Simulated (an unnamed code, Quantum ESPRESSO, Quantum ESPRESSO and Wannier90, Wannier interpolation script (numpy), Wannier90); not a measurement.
## Spin Hall response of LiPb

How well does LiPb turn a charge current into a spin current?

Calculated with Quantum ESPRESSO and Wannier90; PBE, plane waves, spinors with spin–orbit coupling; Wannier interpolation.

Report form: the programs' logs are mostly left out.

The database entry behind the starting cell is an old determination (1941), so it need not match the best structure at ambient conditions.

## (1) Set-up

The structure is cubic, space group Pm-3m (No. 221). Conventional cell: a = 3.522 Å, b = 3.522 Å, c = 3.522 Å, α = 90.00°, β = 90.00°, γ = 90.00°. Nearest to Li lie 8 Pb at 3.05 Å. Nearest to Pb lie 8 Li at 3.05 Å. Farther neighbours are not listed.

The cell is taken from the Crystallography Open Database. 

## (2) Self-consistent run

A spin Hall current needs spin–orbit coupling here, so the states are spinors from the start. The run fixes the density and the energy scale for the windows of the Wannier step.

scf.in reads:

```
&control
  calculation = 'scf', prefix = 'w', outdir = './tmp', pseudo_dir = './pseudo'
/
&system
  ibrav = 0, nat = 2, ntyp = 2
  ecutwfc = 63
  occupations = 'smearing', smearing = 'fd', degauss = 0.003675
  nbnd = 31
  noncolin = .true., lspinorb = .true.
/
&electrons
  conv_thr = 1e-09, mixing_beta = 0.4, mixing_mode = 'plain', electron_maxstep = 100
/
CELL_PARAMETERS angstrom
 3.52200000 0.00000000 0.00000000
 0.00000000 3.52200000 0.00000000
 0.00000000 0.00000000 3.52200000
ATOMIC_SPECIES
 Li 1.0 Li.upf
 Pb 1.0 Pb.upf
ATOMIC_POSITIONS crystal
 Li 0.50000000 0.50000000 0.50000000
 Pb 0.00000000 0.00000000 0.00000000
K_POINTS automatic
 6 6 6 0 0 0
```

Started as:

```sh
OMP_NUM_THREADS=1 mpirun -n 2 pw.x -nk 2 -in scf.in > scf.out
```

Elapsed: 20 s, on 2 MPI ranks of Arm Neoverse V2, shared host.

This step gave:

- Fermi energy: 8.514 eV

The run, held to time reversal, converged; its Fermi energy lies at 8.51 eV on this program's zero.

## (3) Reference path

A path that lies mostly off the mesh serves as the test of the interpolation.

bands.in reads:

```
&control
  calculation = 'bands', prefix = 'w', outdir = './tmp', pseudo_dir = './pseudo', verbosity = 'low'
/
&system
  ibrav = 0, nat = 2, ntyp = 2
  ecutwfc = 63
  occupations = 'smearing', smearing = 'fd', degauss = 0.003675
  nbnd = 31
  noncolin = .true., lspinorb = .true.
/
&electrons
  conv_thr = 1e-09, mixing_beta = 0.4, mixing_mode = 'plain', electron_maxstep = 100, diago_full_acc = .true.
/
CELL_PARAMETERS angstrom
 3.52200000 0.00000000 0.00000000
 0.00000000 3.52200000 0.00000000
 0.00000000 0.00000000 3.52200000
ATOMIC_SPECIES
 Li 1.0 Li.upf
 Pb 1.0 Pb.upf
ATOMIC_POSITIONS crystal
 Li 0.50000000 0.50000000 0.50000000
 Pb 0.00000000 0.00000000 0.00000000
K_POINTS crystal_b
6
 0.00000000 0.00000000 0.00000000 10
 0.00000000 0.50000000 0.00000000 10
 0.50000000 0.50000000 0.00000000 10
 0.00000000 0.00000000 0.00000000 10
 0.50000000 0.50000000 0.50000000 10
 0.00000000 0.50000000 0.00000000 10
```

Started as:

```sh
OMP_NUM_THREADS=1 mpirun -n 2 pw.x -nk 2 -in bands.in > bands.out
```

Run time: 43 s. Hardware: 2 MPI ranks; 87 s of CPU time.

## (4) States on the Wannier mesh

This interface needs every point of a uniform mesh, without symmetry, and many empty states for the outer window.

nscf.in reads:

```
&control
  calculation = 'nscf', prefix = 'w', outdir = './tmp', pseudo_dir = './pseudo', verbosity = 'low'
/
&system
  ibrav = 0, nat = 2, ntyp = 2
  ecutwfc = 63
  occupations = 'smearing', smearing = 'fd', degauss = 0.003675
  nbnd = 46
  noncolin = .true., lspinorb = .true.
  nosym = .true., noinv = .true.
/
&electrons
  conv_thr = 1e-09, mixing_beta = 0.4, mixing_mode = 'plain', electron_maxstep = 100, diago_full_acc = .true.
/
CELL_PARAMETERS angstrom
 3.52200000 0.00000000 0.00000000
 0.00000000 3.52200000 0.00000000
 0.00000000 0.00000000 3.52200000
ATOMIC_SPECIES
 Li 1.0 Li.upf
 Pb 1.0 Pb.upf
ATOMIC_POSITIONS crystal
 Li 0.50000000 0.50000000 0.50000000
 Pb 0.00000000 0.00000000 0.00000000
K_POINTS crystal
64
 0.0000000000 0.0000000000 0.0000000000 0.01562500
 0.0000000000 0.0000000000 0.2500000000 0.01562500
 0.0000000000 0.0000000000 0.5000000000 0.01562500
 ... (the rest of the uniform mesh)
```

Started as:

```sh
OMP_NUM_THREADS=1 mpirun -n 2 pw.x -nk 2 -in nscf.in > nscf.out
```

Elapsed: 94 s, on 2 MPI ranks.

## (5) Overlaps, projections and spin matrices

Overlaps between neighbouring points give spreads and the position operator; the spin matrices serve the spin current.

pw2wan.in reads:

```
&inputpp
  outdir = './tmp', prefix = 'w', seedname = 'w'
  write_mmn = .true., write_amn = .true., write_spn = .true., spn_formatted = .true.
/
```

Started as:

```sh
OMP_NUM_THREADS=1 mpirun -n 2 pw2wannier90.x -in pw2wan.in > pw2wannier90.out
```

It took 16 s on 2 MPI ranks; 32 s of CPU time.

## (6) Wannier90

The subspace is chosen for smoothness across the zone with the frozen states kept; with no localisation steps the functions are the projections of the trial orbitals on that subspace.

w.win reads:

```
num_wann = 16
num_bands = 34
exclude_bands = 1-12
dis_win_max = 26.75
dis_froz_max = 11.51
dis_num_iter = 100
dis_conv_tol = 1e-7
dis_mix_ratio = 0.8
num_iter = 0
conv_tol = 1e-6
conv_window = 4
num_print_cycles = 50
guiding_centres = true
spinors = true
spn_formatted = true
write_u_matrices = true
begin projections
f=0.500000,0.500000,0.500000:s;p
f=0.000000,0.000000,0.000000:s;p
end projections
begin unit_cell_cart
ang
 3.52200000 0.00000000 0.00000000
 0.00000000 3.52200000 0.00000000
 0.00000000 0.00000000 3.52200000
end unit_cell_cart
begin atoms_frac
Li 0.50000000 0.50000000 0.50000000
Pb 0.00000000 0.00000000 0.00000000
end atoms_frac
mp_grid = 4 4 4
begin kpoints
 0.0000000000 0.0000000000 0.0000000000
 0.0000000000 0.0000000000 0.2500000000
 0.0000000000 0.0000000000 0.5000000000
 ... (the rest of the uniform mesh)
end kpoints
```

Started as:

```sh
OMP_NUM_THREADS=1 mpirun -n 2 wannier90.x w > wannier90.out
```

This step gave:

```
gauge-invariant spread : 22.56 Å²
diagonal spread        : 0.001948 Å²
off-diagonal spread    : 13.10 Å²
total spread           : 35.66 Å²
```

## (7) Check of the interpolation

Before any sum the model is held against the path.

w.win reads:

```
(the same file with)
geninterp = true
```

Started as:

```sh
OMP_NUM_THREADS=1 postw90.x w > geninterp.out
```

Wannier model against the run's bands. Electronic bands along the path, in eV, zero at the Fermi level; # counts the bands kept:

| point | #3 | #4 | #5 | #6 | #7 | #8 | #9 | #10 |
| --- | --- | --- | --- | --- | --- | --- | --- | --- |
| Γ | 1.28 | 1.28 | 2.94 | 2.94 | 2.94 | 2.94 | 5.76 | 5.76 |
| halfway | -1.43 | -1.43 | 2.68 | 2.68 | 3.84 | 3.84 | 6.51 | 6.51 |
| X | -3.93 | -3.93 | 4.31 | 4.31 | 5.60 | 5.60 | 6.22 | 6.22 |
| halfway | -3.43 | -3.43 | 0.17 | 0.17 | 4.75 | 4.75 | 5.95 | 5.95 |
| M | -3.11 | -3.11 | -2.27 | -2.27 | 2.45 | 2.45 | 6.39 | 6.39 |
| halfway | -1.22 | -1.22 | -0.33 | -0.33 | 4.41 | 4.41 | 6.88 | 6.88 |
| Γ | 1.28 | 1.28 | 2.94 | 2.94 | 2.94 | 2.94 | 5.76 | 5.76 |
| halfway | -0.86 | -0.86 | 0.30 | 0.30 | 0.32 | 0.32 | 7.30 | 7.30 |
| R | -1.59 | -1.59 | 0.12 | 0.12 | 0.12 | 0.12 | 2.65 | 2.65 |
| halfway | -2.83 | -2.83 | 0.48 | 0.48 | 1.59 | 1.59 | 4.39 | 4.39 |
| X | -3.93 | -3.93 | 4.31 | 4.31 | 5.60 | 5.60 | 6.22 | 6.22 |

The same for DFT:

| point | #3 | #4 | #5 | #6 | #7 | #8 | #9 | #10 |
| --- | --- | --- | --- | --- | --- | --- | --- | --- |
| Γ | 1.28 | 1.28 | 2.94 | 2.94 | 2.94 | 2.94 | 5.76 | 5.76 |
| X | -3.93 | -3.93 | 3.87 | 3.87 | 5.60 | 5.60 | 6.22 | 6.22 |
| M | -3.11 | -3.11 | -2.27 | -2.27 | 2.45 | 2.45 | 6.39 | 6.39 |
| Γ | 1.28 | 1.28 | 2.94 | 2.94 | 2.94 | 2.94 | 5.76 | 5.76 |
| R | -1.59 | -1.59 | 0.12 | 0.12 | 0.12 | 0.12 | 2.65 | 2.65 |
| X | -3.93 | -3.93 | 3.87 | 3.87 | 5.60 | 5.60 | 6.22 | 6.22 |

This step gave:

```
miss along the path near the Fermi energy, r.m.s.  : 0.0694 eV
miss along the path near the Fermi energy, largest : 0.2399 eV
```

## (8) Berry-phase sums

Now the model is summed over the zone. Several meshes show the convergence; the finer ones use the symmetry of the state to skip equivalent points.

A script takes Wannier90's subspace and gauge as they are, with no iterations of its own, and reads the exact spin matrices. Pairs of states closer than 0.02 eV are damped in the spin and orbital sums (the key broadening serves the optics alone). Meshes are rounded to multiples of the Wannier mesh, and the results are averaged over the point group, which imposes its zeros and equalities. The key l_leaves_out drops the listed p shells from the orbital operator. 

berry.in reads:

```
seed = w
model = wannier90
reduce_mesh = true
fermi_energy = 8.51441
temperature = 300
threads = 2
electrons = 5
meshes = 28 28 28  60 60 60  88 88 88
outer_window = -1.99 26.75
frozen_window = -1.99 11.51
l_leaves_out = 2  # p shells of the metals
broadening = 0.05
```

Started as:

```sh
python berry.py berry.in
```

It took 18 s on 2 threads; peak memory 0.12 GiB; 34 s of CPU time.

The model misses the run's bands near the Fermi energy by more than 50 meV r.m.s. or 400 meV, so its sums are not taken as properties.

Read from the output:

```yaml
least_singular_value_of_the_projections: 0.4610
miss_along_the_path_near_the_fermi_energy_r_m_s: 0.0694 eV
miss_along_the_path_near_the_fermi_energy_largest: 0.2399 eV
```

## (9) Spin Hall conductivity by postw90

postw90 gives one component by its own formula, as a check of size and sign.

w.win reads:

```
(the same file with)
berry = true
berry_task = shc
shc_method = qiao
berry_kmesh = 28 28 28
shc_alpha = 1
shc_beta = 2
shc_gamma = 3
kubo_adpt_smr = false
kubo_smr_fixed_en_width = 0.05
fermi_energy_min = 7.5144
fermi_energy_max = 9.5144
fermi_energy_step = 0.1
```

Started as:

```sh
OMP_NUM_THREADS=1 mpirun -n 2 postw90.x w > shc.out
```

T = 0 K, mesh [28, 28, 28]. Spin Hall conductivity, z:xy against shift of the Fermi energy, zero at the Fermi energy typed for the model:

| shift of the Fermi energy (eV) | spin Hall conductivity, z:xy ((hbar/e) S/cm) |
| --- | --- |
| -1.000 | 54.2 |
| -0.900 | 40.5 |
| -0.800 | 27 |
| -0.700 | 9.8 |
| -0.600 | -6.3 |
| -0.500 | -33.1 |
| -0.400 | -85.8 |
| -0.300 | -158 |
| -0.200 | -207 |
| -0.100 | -225 |
| 0.000 | -202 |
| 0.100 | -213 |
| 0.200 | -192 |
| 0.300 | 452 |
| 0.400 | -166 |
| 0.500 | -158 |
| 0.600 | -141 |
| 0.700 | 99.3 |
| 0.800 | -108 |
| 0.900 | -81 |
| 1.000 | -74 |

The scan is centred on the Fermi energy typed for the model. At zero temperature and on this coarse mesh it is a rough check.

## (10) Results

```json
{
  "Hall conductivities": "none obtained"
}
```

What this shows: No Hall value is taken from this chain: the model missed its limits, as told above.

[Logs and program files are shortened in this print: banners, set-up blocks, solver, clock and traceback lines can be left out without a mark of their own.]

[Logs are printed without paths, hosts, clocks, repeated set-up lines and the standing remarks that a program may print on its own settings, such as how far it seeks lower states.]

[Hosts, paths, dates, database ids (printed as entryN), source tags and the programs' standing remarks are cut or masked in the printed files.]

[Where a cell is said to come from a database of computed structures, the database is the Materials Project.]

[Lattice constants of own cells that a recipe calls measured were typed without a cited source.]

[This study's Quantum ESPRESSO runs used version 7.5.]
